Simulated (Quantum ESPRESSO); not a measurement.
# Li2CuO2: parallel and opposed starts, part 2 of 3

Wanted: the moments of Li2CuO2 and the energy of each order that was tried.

Quantum ESPRESSO 7.5; PBE with U = 6 eV on Cu d (ortho-atomic projectors); plane waves with GBRV 1.5 PBE potentials, no spin-orbit coupling.

So far, absolute magnetization (μB): step 2 (run 1, typed as ferro +) 1.10.

## 3. Run 2 (antiferro q=(1/2,1/2,1/2) +−)

This order needs a doubled cell of 10 atoms. The wavevector q is in fractions of the reciprocal vectors of the crystal's primitive cell, as the cells of these inputs are built from it; moments change sign between cells as cos(2π q·R).

Input file pw.in:

```
&CONTROL
  calculation = 'scf'
  prefix = 'pwscf'
  outdir = './tmp'
  pseudo_dir = './pseudo'
  disk_io = 'nowf'
/
&SYSTEM
  ibrav = 0
  celldm(1) = 8
  nat = 10
  ntyp = 4
  ecutwfc = 40
  ecutrho = 280
  nbnd = 50
  occupations = 'smearing'
  smearing = 'fd'
  degauss = 0.00367493
  nspin = 2
  starting_magnetization(1) = 0
  starting_magnetization(2) = 0.0526
  starting_magnetization(3) = -0.0526
  starting_magnetization(4) = 0
/
&ELECTRONS
  conv_thr = 2d-08
  electron_maxstep = 150
  mixing_beta = 0.3
/
ATOMIC_SPECIES
Li      6.9400 li_pbe_v1.4.uspp.F.UPF
Cu1    63.5460 cu_pbe_v1.2.uspp.F.UPF
Cu2    63.5460 cu_pbe_v1.2.uspp.F.UPF
O      15.9990 o_pbe_v1.2.uspp.F.UPF
CELL_PARAMETERS alat
  -0.6756290570221    0.8632434288326    2.2150897201332
   0.0000000000000    0.0000000000000    2.2150897201332
   0.0000000000000    0.8632434288326    0.0000000000000
ATOMIC_POSITIONS crystal
Li      0.0000000000    0.2869000000    0.5000000000
Li      0.5000000000    0.2869000000    0.5000000000
Li      0.5000000000    0.7131000000    0.5000000000
Li      0.0000000000    0.7131000000    0.5000000000
Cu1     0.0000000000    0.0000000000    0.5000000000
Cu2     0.5000000000    0.0000000000    0.5000000000
O       0.0000000000    0.3577000000    0.0000000000
O       0.5000000000    0.3577000000    0.0000000000
O       0.0000000000    0.6423000000    0.0000000000
O       0.5000000000    0.6423000000    0.0000000000
K_POINTS automatic
5 10 10 0 0 0
HUBBARD {ortho-atomic}
U Cu1-3d 6.0000
U Cu2-3d 6.0000
```

Command:

```bash
OMP_NUM_THREADS=1 mpirun -n 4 pw.x -nk 4 -in pw.in > pw.out
```

The log of the run:

```text
[banner, memory and clock lines left out]
Program PWSCF v.7.5 starts

     Message from routine setup:
     using ibrav=0 with symmetry is DISCOURAGED, use correct ibrav instead

     bravais-lattice index     =            0
     lattice parameter (alat)  =       8.0000  a.u.
     unit-cell volume          =     661.4589 (a.u.)^3
     number of atoms/cell      =           10
     number of atomic types    =            4
     number of electrons       =        74.00
     number of Kohn-Sham states=           50
     kinetic-energy cutoff     =      40.0000  Ry
     charge density cutoff     =     280.0000  Ry
     scf convergence threshold =      2.0E-08
     mixing beta               =       0.3000
     number of iterations used =            8  plain     mixing
     Exchange-correlation= SLA  PW   PBE  PBE
                           (   1   4   3   4   0   0   0)
     Hubbard projectors: ortho-atomic
     Hubbard parameters of DFT+U (Dudarev formulation) in eV:
     U(Cu1-3d) =  6.0000
     U(Cu2-3d) =  6.0000

     Internal variables: lda_plus_u =T, lda_plus_u_kind = 0

     Internal variables: orbital_resolved =F, hub_pot_fix =F, apply_U = F

     celldm(1)=   8.000000  celldm(2)=   0.000000  celldm(3)=   0.000000
     celldm(4)=   0.000000  celldm(5)=   0.000000  celldm(6)=   0.000000

     crystal axes: (cart. coord. in units of alat)
               a(1) = (  -0.675629   0.863243   2.215090 )
               a(2) = (   0.000000   0.000000   2.215090 )
               a(3) = (   0.000000   0.863243   0.000000 )

     reciprocal axes: (cart. coord. in units 2 pi/alat)
               b(1) = ( -1.480102  0.000000  0.000000 )
               b(2) = (  1.480102 -0.000000  0.451449 )
               b(3) = (  1.480102  1.158422 -0.000000 )

     PseudoPot. # 1 for Li read from file:
     li_pbe_v1.4.uspp.F.UPF
     Pseudo is Ultrasoft, Zval =  3.0

     PseudoPot. # 2 for Cu read from file:
     cu_pbe_v1.2.uspp.F.UPF
     Pseudo is Ultrasoft + core correction, Zval = 19.0

     PseudoPot. # 3 for Cu read from file:
     cu_pbe_v1.2.uspp.F.UPF
     Pseudo is Ultrasoft + core correction, Zval = 19.0

     PseudoPot. # 4 for O  read from file:
     o_pbe_v1.2.uspp.F.UPF
     Pseudo is Ultrasoft + core correction, Zval =  6.0

     atomic species   valence    mass     pseudopotential
     Li                3.00     6.94000     Li( 1.00)
     Cu1              19.00    63.54600     Cu( 1.00)
     Cu2              19.00    63.54600     Cu( 1.00)
     O                 6.00    15.99900     O ( 1.00)

     Starting magnetic structure
     atomic species   magnetization
     Li              0.000
     Cu1             0.053
     Cu2            -0.053
     O               0.000

      8 Sym. Ops., with inversion, found

   Cartesian axes

     site n.     atom                  positions (alat units)
         1        Li     tau(   1) = (   0.0000000   0.4316217   0.6355092  )
         2        Li     tau(   2) = (  -0.3378145   0.8632434   1.7430541  )
         3        Li     tau(   3) = (  -0.3378145   0.8632434   2.6871253  )
         4        Li     tau(   4) = (   0.0000000   0.4316217   1.5795805  )
         5        Cu1    tau(   5) = (   0.0000000   0.4316217   0.0000000  )
         6        Cu2    tau(   6) = (  -0.3378145   0.8632434   1.1075449  )
         7        O      tau(   7) = (   0.0000000   0.0000000   0.7923376  )
         8        O      tau(   8) = (  -0.3378145   0.4316217   1.8998825  )
         9        O      tau(   9) = (   0.0000000   0.0000000   1.4227521  )
        10        O      tau(  10) = (  -0.3378145   0.4316217   2.5302970  )

     number of k points=   108  Fermi-Dirac smearing, width (Ry)=  0.0037

     Number of k-points >= 100: set verbosity='high' to print them.

     Dense  grid:    52435 G-vectors     FFT dimensions: ( 108,  96,  40)

     Smooth grid:    22569 G-vectors     FFT dimensions: (  80,  72,  27)

     Check: negative core charge=   -0.000003
     Generating pointlists ...
     new r_m :   0.1894 (alat units)  1.5155 (a.u.) for type    1
     new r_m :   0.1906 (alat units)  1.5247 (a.u.) for type    2
     new r_m :   0.1906 (alat units)  1.5247 (a.u.) for type    3
     new r_m :   0.1894 (alat units)  1.5155 (a.u.) for type    4

     Initial potential from superposition of free atoms

     starting charge      70.1970, renormalised to      74.0000

     STARTING HUBBARD OCCUPATIONS:

     =================== HUBBARD OCCUPATIONS ===================
     ------------------------ ATOM    5 ------------------------
     Tr[ns(  5)] (up, down, total) =   5.00000  3.00000  8.00000
     Atomic magnetic moment for atom   5 =   2.00000
     [... lines left out ...]
     ------------------------ ATOM    6 ------------------------
     Tr[ns(  6)] (up, down, total) =   3.00000  5.00000  8.00000
     Atomic magnetic moment for atom   6 =  -2.00000
     [... lines left out ...]
     Number of occupied Hubbard levels =   16.0000

     Atomic wfc used for Hubbard projectors are orthogonalized

     Starting wfcs are   62 randomized atomic wfcs

     Self-consistent Calculation

     iteration #  1     ecut=    40.00 Ry     beta= 0.30
     Davidson diagonalization with overlap
     ethr =  1.00E-02,  avg # of iterations =  3.9

     =================== HUBBARD OCCUPATIONS ===================
     ------------------------ ATOM    5 ------------------------
     Tr[ns(  5)] (up, down, total) =   4.40951  1.26825  5.67777
     Atomic magnetic moment for atom   5 =   3.14126
     [... lines left out ...]
     ------------------------ ATOM    6 ------------------------
     Tr[ns(  6)] (up, down, total) =   1.26825  4.40989  5.67814
     Atomic magnetic moment for atom   6 =  -3.14164
     [... lines left out ...]
     Number of occupied Hubbard levels =   11.3559

     total energy              =    -981.88548310 Ry
     estimated scf accuracy    <      34.34297127 Ry

     total magnetization       =    -0.00 Bohr mag/cell
     absolute magnetization    =     6.85 Bohr mag/cell

     iteration #  2     ecut=    40.00 Ry     beta= 0.30
     Davidson diagonalization with overlap
     ethr =  1.00E-02,  avg # of iterations =  3.1

     total energy              =    -993.88052013 Ry
     estimated scf accuracy    <      17.10998528 Ry

     total magnetization       =     0.00 Bohr mag/cell
     absolute magnetization    =     0.35 Bohr mag/cell

     [... further iterations left out ...]

     iteration # 15     ecut=    40.00 Ry     beta= 0.30
     Davidson diagonalization with overlap
     ethr =  3.35E-09,  avg # of iterations =  2.0

     total energy              =    -994.88931422 Ry
     estimated scf accuracy    <       0.00000160 Ry

     total magnetization       =    -0.00 Bohr mag/cell
     absolute magnetization    =     2.17 Bohr mag/cell

     iteration # 16     ecut=    40.00 Ry     beta= 0.30
     Davidson diagonalization with overlap
     ethr =  2.16E-09,  avg # of iterations =  2.0

     Magnetic moment per site  (integrated on atomic sphere of radius R)
     atom   1 (R=0.189)  charge=  2.1721  magn=  0.0048
     atom   2 (R=0.189)  charge=  2.1721  magn= -0.0048
     atom   3 (R=0.189)  charge=  2.1721  magn= -0.0048
     atom   4 (R=0.189)  charge=  2.1721  magn=  0.0048
     atom   5 (R=0.191)  charge= 16.4451  magn=  0.6670
     atom   6 (R=0.191)  charge= 16.4450  magn= -0.6670
     atom   7 (R=0.189)  charge=  5.3720  magn= -0.1465
     atom   8 (R=0.189)  charge=  5.3720  magn=  0.1465
     atom   9 (R=0.189)  charge=  5.3720  magn= -0.1465
     atom  10 (R=0.189)  charge=  5.3720  magn=  0.1465

     End of self-consistent calculation

     =================== HUBBARD OCCUPATIONS ===================
     ------------------------ ATOM    5 ------------------------
     Tr[ns(  5)] (up, down, total) =   4.92498  4.27783  9.20281
     Atomic magnetic moment for atom   5 =   0.64715
     [... lines left out ...]
     ------------------------ ATOM    6 ------------------------
     Tr[ns(  6)] (up, down, total) =   4.27783  4.92498  9.20281
     Atomic magnetic moment for atom   6 =  -0.64715
     [... lines left out ...]
     Number of occupied Hubbard levels =   18.4056

     Number of k-points >= 100: set verbosity='high' to print the bands.

     the Fermi energy is     7.1830 ev

!    total energy              =    -994.88931460 Ry
     estimated scf accuracy    <       0.00000001 Ry
     smearing contrib. (-TS)   =      -0.00000000 Ry
     internal energy E=F+TS    =    -994.88931460 Ry

     The total energy is F=E-TS. E is the sum of the following terms:
     one-electron contribution =    -854.74574352 Ry
     hartree contribution      =     453.58956784 Ry
     xc contribution           =    -121.02260568 Ry
     ewald contribution        =    -472.88133808 Ry
     Hubbard energy            =       0.17080484 Ry

     total magnetization       =    -0.00 Bohr mag/cell
     absolute magnetization    =     2.17 Bohr mag/cell

     convergence has been achieved in  16 iterations
```

The job ended after 4.4 min (4 MPI ranks of AMD EPYC 7R13 (Zen 3), shared host; peak memory 1.4 GiB).

Spin moment in the atom's sphere by atom:

| atom | spin moment in the atom's sphere (μB) |
| --- | --- |
| Li1 | 0.005 |
| Li2 | -0.005 |
| Li3 | -0.005 |
| Li4 | 0.005 |
| Cu5 | 0.667 |
| Cu6 | -0.667 |
| O7 | -0.146 |
| O8 | 0.146 |
| O9 | -0.146 |
| O10 | 0.146 |

Read from the output:

```
smearing term TS       : 7.64e-9 eV
magnetization          : 0 μB
absolute magnetization : 2.17 μB
final state            : antiferromagnetic
```

Spin density in the bc plane at fractional x = 0.000, with atoms of Li and Cu and O within 0.2 Å of it.

Ten even steps from '_' (-0.3 e/Å³) to '@' (2.3 e/Å³), each cell a mean:
```
..................______......______................
....................................................
....................................................
__..................................................
@@................................................++
--................................................::
....................................................
....................................................
....................__........____..................
................________......________..............
```
Columns run along b (9.4 Å), rows up along c (3.7 Å). Atoms in or near the plane, at fractional coordinates: Li at (0.29, 0.50), Li at (0.71, 0.50), Cu at (0.00, 0.50), O at (0.36, 0.00), O at (0.64, 0.00).

Valence density in the bc plane at fractional x = 0.000, with atoms of Li and Cu and O within 0.2 Å of it. It is the smooth field of the valence electrons, not physical close to the nuclei.

Values in e/Å³, 6 rows by 16 columns, each cell a mean:
```
 0  0  0  0  1  4  3  0  0  2  4  1  0  0  0  0
 1  0  0  0  0  0  0  0  0  0  0  0  0  0  0  1
31  1  0  0  6  2  0  0  0  0  0  7  1  0  0 16
17  1  0  0  3  1  0  0  0  0  0  3  0  0  0  9
 0  0  0  0  0  1  1  0  0  0  1  0  0  0  0  0
 0  0  0  0  1  5  4  0  0  2  6  2  0  0  0  0
```
Columns run along b (9.4 Å), rows up along c (3.7 Å). Atoms in or near the plane, at fractional coordinates: Li at (0.29, 0.50), Li at (0.71, 0.50), Cu at (0.00, 0.50), O at (0.36, 0.00), O at (0.64, 0.00).

## 4. Start 3: antiferro q=(0,1/2,0) +−

The cell is doubled to 10 atoms to hold this order.

Input file pw.in:

```
&CONTROL
  calculation = 'scf'
  prefix = 'pwscf'
  outdir = './tmp'
  pseudo_dir = './pseudo'
  disk_io = 'nowf'
/
&SYSTEM
  ibrav = 0
  celldm(1) = 8
  nat = 10
  ntyp = 4
  ecutwfc = 40
  ecutrho = 280
  nbnd = 50
  occupations = 'smearing'
  smearing = 'fd'
  degauss = 0.00367493
  nspin = 2
  starting_magnetization(1) = 0
  starting_magnetization(2) = 0.0526
  starting_magnetization(3) = -0.0526
  starting_magnetization(4) = 0
/
&ELECTRONS
  conv_thr = 2d-08
  electron_maxstep = 150
  mixing_beta = 0.3
/
ATOMIC_SPECIES
Li      6.9400 li_pbe_v1.4.uspp.F.UPF
Cu1    63.5460 cu_pbe_v1.2.uspp.F.UPF
Cu2    63.5460 cu_pbe_v1.2.uspp.F.UPF
O      15.9990 o_pbe_v1.2.uspp.F.UPF
CELL_PARAMETERS alat
  -0.3378145285111    0.4316217144163    1.1075448600666
   0.6756290570221   -0.8632434288326    2.2150897201332
   0.3378145285111    0.4316217144163   -1.1075448600666
ATOMIC_POSITIONS crystal
Li      0.7869000000    0.1434500000    0.5000000000
Li      0.7869000000    0.6434500000    0.5000000000
Li      0.2131000000    0.3565500000    0.5000000000
Li      0.2131000000    0.8565500000    0.5000000000
Cu1     0.5000000000    0.0000000000    0.5000000000
Cu2     0.5000000000    0.5000000000    0.5000000000
O       0.3577000000    0.1788500000    0.0000000000
O       0.3577000000    0.6788500000    0.0000000000
O       0.6423000000    0.3211500000    0.0000000000
O       0.6423000000    0.8211500000    0.0000000000
K_POINTS automatic
10 5 10 0 0 0
HUBBARD {ortho-atomic}
U Cu1-3d 6.0000
U Cu2-3d 6.0000
```

The log of the run:

```text
     [... lines left out ...]
Program PWSCF v.7.5 starts
     [... lines left out ...]
     number of atoms/cell      =           10
     [... lines left out ...]
     number of electrons       =        74.00
     number of Kohn-Sham states=           50
     kinetic-energy cutoff     =      40.0000  Ry
     charge density cutoff     =     280.0000  Ry
     scf convergence threshold =      2.0E-08
     [... lines left out ...]
      4 Sym. Ops., with inversion, found
     [... lines left out ...]
     number of k points=   141  Fermi-Dirac smearing, width (Ry)=  0.0037
     [... lines left out ...]
     iteration # 17     ecut=    40.00 Ry     beta= 0.30
     [... lines left out ...]
     Magnetic moment per site  (integrated on atomic sphere of radius R)
     atom   1 (R=0.189)  charge=  2.1723  magn= -0.0051
     atom   2 (R=0.189)  charge=  2.1723  magn=  0.0051
     atom   3 (R=0.189)  charge=  2.1723  magn=  0.0051
     atom   4 (R=0.189)  charge=  2.1723  magn= -0.0051
     atom   5 (R=0.191)  charge= 16.4431  magn=  0.6730
     atom   6 (R=0.191)  charge= 16.4431  magn= -0.6730
     atom   7 (R=0.189)  charge=  5.3723  magn= -0.0027
     atom   8 (R=0.189)  charge=  5.3723  magn=  0.0027
     atom   9 (R=0.189)  charge=  5.3723  magn=  0.0027
     atom  10 (R=0.189)  charge=  5.3723  magn= -0.0027
     [... lines left out ...]
     Tr[ns(  5)] (up, down, total) =   4.92550  4.27395  9.19945
     [... lines left out ...]
     Tr[ns(  6)] (up, down, total) =   4.27395  4.92550  9.19945
     [... lines left out ...]
     the Fermi energy is     7.0625 ev
!    total energy              =    -994.88786499 Ry
     estimated scf accuracy    <       0.00000002 Ry
     smearing contrib. (-TS)   =      -0.00000000 Ry
     [... lines left out ...]
     total magnetization       =     0.00 Bohr mag/cell
     absolute magnetization    =     1.91 Bohr mag/cell
     convergence has been achieved in  17 iterations
```

It took 5.2 min on 4 MPI ranks; peak memory 1.4 GiB; 21 min of CPU time.

Spin moment in the atom's sphere by atom:

| atom | spin moment in the atom's sphere (μB) |
| --- | --- |
| Li1 | -0.005 |
| Li2 | 0.005 |
| Li3 | 0.005 |
| Li4 | -0.005 |
| Cu5 | 0.673 |
| Cu6 | -0.673 |
| O7 | -0.003 |
| O8 | 0.003 |
| O9 | 0.003 |
| O10 | -0.003 |

Numbers from this step:

* smearing term TS: 4.16e-9 eV
* magnetization: 0 μB
* absolute magnetization: 1.905 μB
* final state: antiferromagnetic

## 5. Run 4, typed as antiferro q=(0,1/2,1/2) +−

This order needs a doubled cell of 10 atoms.

pw.in: that of step 4 with these lines changed.

```diff
@@ -37,10 +37,10 @@
    0.6756290570221   -0.8632434288326    2.2150897201332
-   0.3378145285111    0.4316217144163   -1.1075448600666
+   0.6756290570221    0.0000000000000    0.0000000000000
 ATOMIC_POSITIONS crystal
-Li      0.7869000000    0.1434500000    0.5000000000
-Li      0.7869000000    0.6434500000    0.5000000000
-Li      0.2131000000    0.3565500000    0.5000000000
-Li      0.2131000000    0.8565500000    0.5000000000
-Cu1     0.5000000000    0.0000000000    0.5000000000
-Cu2     0.5000000000    0.5000000000    0.5000000000
+Li      0.7869000000    0.8934500000    0.5000000000
+Li      0.7869000000    0.3934500000    0.5000000000
+Li      0.2131000000    0.1065500000    0.5000000000
+Li      0.2131000000    0.6065500000    0.5000000000
+Cu1     0.5000000000    0.7500000000    0.5000000000
+Cu2     0.5000000000    0.2500000000    0.5000000000
 O       0.3577000000    0.1788500000    0.0000000000
```

The log of the run:

```text
     [... lines left out ...]
Program PWSCF v.7.5 starts
     [... lines left out ...]
     number of atoms/cell      =           10
     [... lines left out ...]
     number of electrons       =        74.00
     number of Kohn-Sham states=           50
     kinetic-energy cutoff     =      40.0000  Ry
     charge density cutoff     =     280.0000  Ry
     scf convergence threshold =      2.0E-08
     [... lines left out ...]
      4 Sym. Ops., with inversion, found ( 2 have fractional translation)
     [... lines left out ...]
     number of k points=   141  Fermi-Dirac smearing, width (Ry)=  0.0037
     [... lines left out ...]
     iteration # 18     ecut=    40.00 Ry     beta= 0.30
     [... lines left out ...]
     Magnetic moment per site  (integrated on atomic sphere of radius R)
     atom   1 (R=0.189)  charge=  2.1723  magn=  0.0046
     atom   2 (R=0.189)  charge=  2.1723  magn= -0.0046
     atom   3 (R=0.189)  charge=  2.1723  magn= -0.0046
     atom   4 (R=0.189)  charge=  2.1723  magn=  0.0046
     atom   5 (R=0.191)  charge= 16.4444  magn=  0.6694
     atom   6 (R=0.191)  charge= 16.4444  magn= -0.6694
     atom   7 (R=0.189)  charge=  5.3721  magn= -0.1510
     atom   8 (R=0.189)  charge=  5.3721  magn=  0.1510
     atom   9 (R=0.189)  charge=  5.3721  magn= -0.1510
     atom  10 (R=0.189)  charge=  5.3721  magn=  0.1510
     [... lines left out ...]
     Tr[ns(  5)] (up, down, total) =   4.92564  4.27654  9.20218
     [... lines left out ...]
     Tr[ns(  6)] (up, down, total) =   4.27654  4.92564  9.20218
     [... lines left out ...]
     the Fermi energy is     7.1804 ev
!    total energy              =    -994.88914121 Ry
     estimated scf accuracy    <          4.8E-09 Ry
     smearing contrib. (-TS)   =      -0.00000000 Ry
     [... lines left out ...]
     total magnetization       =     0.00 Bohr mag/cell
     absolute magnetization    =     2.19 Bohr mag/cell
     convergence has been achieved in  18 iterations
```

Wall time 3.8 min (4 MPI ranks); peak memory 1.4 GiB.

This step gave:

```
smearing term TS       : 2.34e-8 eV
magnetization          : 0 μB
absolute magnetization : 2.185 μB
final state            : antiferromagnetic
largest moment         : 0.6694 μB
```

[end of part 2 of 3]

[Logs and program files are shortened in this print: banners, set-up blocks, solver, clock and traceback lines can be left out without a mark of their own.]

[Logs are printed without paths, hosts, clocks, repeated set-up lines and the standing remarks that a program may print on its own settings, such as how far it seeks lower states.]

[Hosts, paths, dates, database ids (printed as entryN), source tags and the programs' standing remarks are cut or masked in the printed files.]

[Where a cell is said to come from a database of computed structures, the database is the Materials Project.]
